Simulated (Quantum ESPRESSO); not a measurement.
Records of electronic-structure calculations.

**Canted and collinear textures of Cr3Te4**

The structure is monoclinic, space group C2/m (No. 12). Conventional cell: a = 14.252 Å, b = 4.003 Å, c = 6.984 Å, α = 90.00°, β = 118.07°, γ = 90.00°. Nearest to Cr lie 6 Te at 2.80 to 2.83 Å. Nearest to Cr lie 6 Te at 2.72 to 2.85 Å. Te has 5 Cr at 2.81 to 2.85 Å nearest. Nearest to Te lie 4 Cr at 2.72 to 2.80 Å. Farther neighbours and most contacts between anions are not listed.

```
CELL_PARAMETERS angstrom
7.12590 -2.00129 0.00000
7.12590 2.00129 0.00000
-3.28587 0.00000 6.16272
ATOMIC_POSITIONS crystal
Cr 0.00000 0.00000 0.00000
Cr 0.74067 0.74067 0.72285
Cr 0.25933 0.25933 0.27715
Te 0.63333 0.63333 0.97337
Te 0.36667 0.36667 0.02663
Te 0.87739 0.87739 0.54784
Te 0.12261 0.12261 0.45216
```

| Item | Value |
| --- | --- |
| method | LDA; plane waves with GBRV 1.5 LDA potentials, no spin-orbit coupling (and 1 further level or step) |
| program | Quantum ESPRESSO 7.5 |
| settings of one run | GBRV 1.5 LDA, potential files Cr: cr_lda_v1.5.uspp.F.UPF, Te: te_lda_v1.uspp.F.UPF, cutoff 462.59 eV, 4×4×2 k-mesh, 88 bands, fermi-dirac occupations, smearing width 0.05 eV, SCF threshold 1.40e-8, starting moments 3 3 3 0 0 0 0 μB |
| cost | 4 runs, 44 min in all on 4 MPI ranks of Arm Neoverse V2, shared host (the runs of this entry) |
| notes | Without spin–orbit coupling only the angles between moments matter. Without spin–orbit coupling the two chiralities are mirror images and must agree. The cell holds only so many moments, so longer spirals cannot form in it. |
| lowest start | collinear parallel and random 2 |
| its final state | ferromagnetic |
| its moments | 3.14 to 3.25 μB |
| its net moment | 9.80 μB a cell |

The best non-collinear state lies 81 meV a seeded atom over the best collinear one. The mesh is coarse, so differences of some ten meV can be noise where moments are itinerant.

[Logs and program files are shortened in this print: banners, set-up blocks, solver, clock and traceback lines can be left out without a mark of their own.]

[Logs are printed without paths, hosts, clocks, repeated set-up lines and the standing remarks that a program may print on its own settings, such as how far it seeks lower states.]

[Hosts, paths, dates, database ids (printed as entryN), source tags and the programs' standing remarks are cut or masked in the printed files.]

[Where a cell is said to come from a database of computed structures, the database is the Materials Project.]
